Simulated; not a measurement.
Computed results, one entry a study.

```json
{"subject": "Ba2ZrO4 (I4/mmm) as a reference phase", "lattice_ang": [[-2.086, 2.086, 6.6623], [2.086, -2.086, 6.6623], [2.086, 2.086, -6.6623]], "atoms": [["Ba", 0.6471, 0.6471, 0.0], ["Ba", 0.3529, 0.3529, 0.0], ["Zr", 0.0, 0.0, 1.0], ["O", 0.8417, 0.8417, 0.0], ["O", 0.1583, 0.1583, 0.0], ["O", 0.5, 0.0, 0.5], ["O", 0.0, 0.5, 0.5]], "method": "plane-wave PAW DFT, PBEsol; relaxation of a reference phase for chemical potentials; PAW set soft_1", "program": "unnamed code", "settings": "cutoff 420 eV, 9×9×9 k-mesh, smearing width 0.01 eV, PAW set soft 1", "cost": "1 run, 43 s in all on 4 threads of Arm Neoverse V1, shared host (the runs of this entry)", "results": {"formation_energy_from_ba_bcc_zr_hcp_and_o_o2_molecule": "-3.179 eV/atom", "volume_per_atom_start_and_end": "17.11 and 16.57 Å³", "cell_vectors_at_the_end_lengths": "7.286, 7.286, 7.286 Å"}}
```

[Logs are printed without paths, hosts, clocks, repeated set-up lines and the standing remarks that a program may print on its own settings, such as how far it seeks lower states.]

[Hosts, paths, dates, database ids (printed as entryN), source tags and the programs' standing remarks are cut or masked in the printed files.]
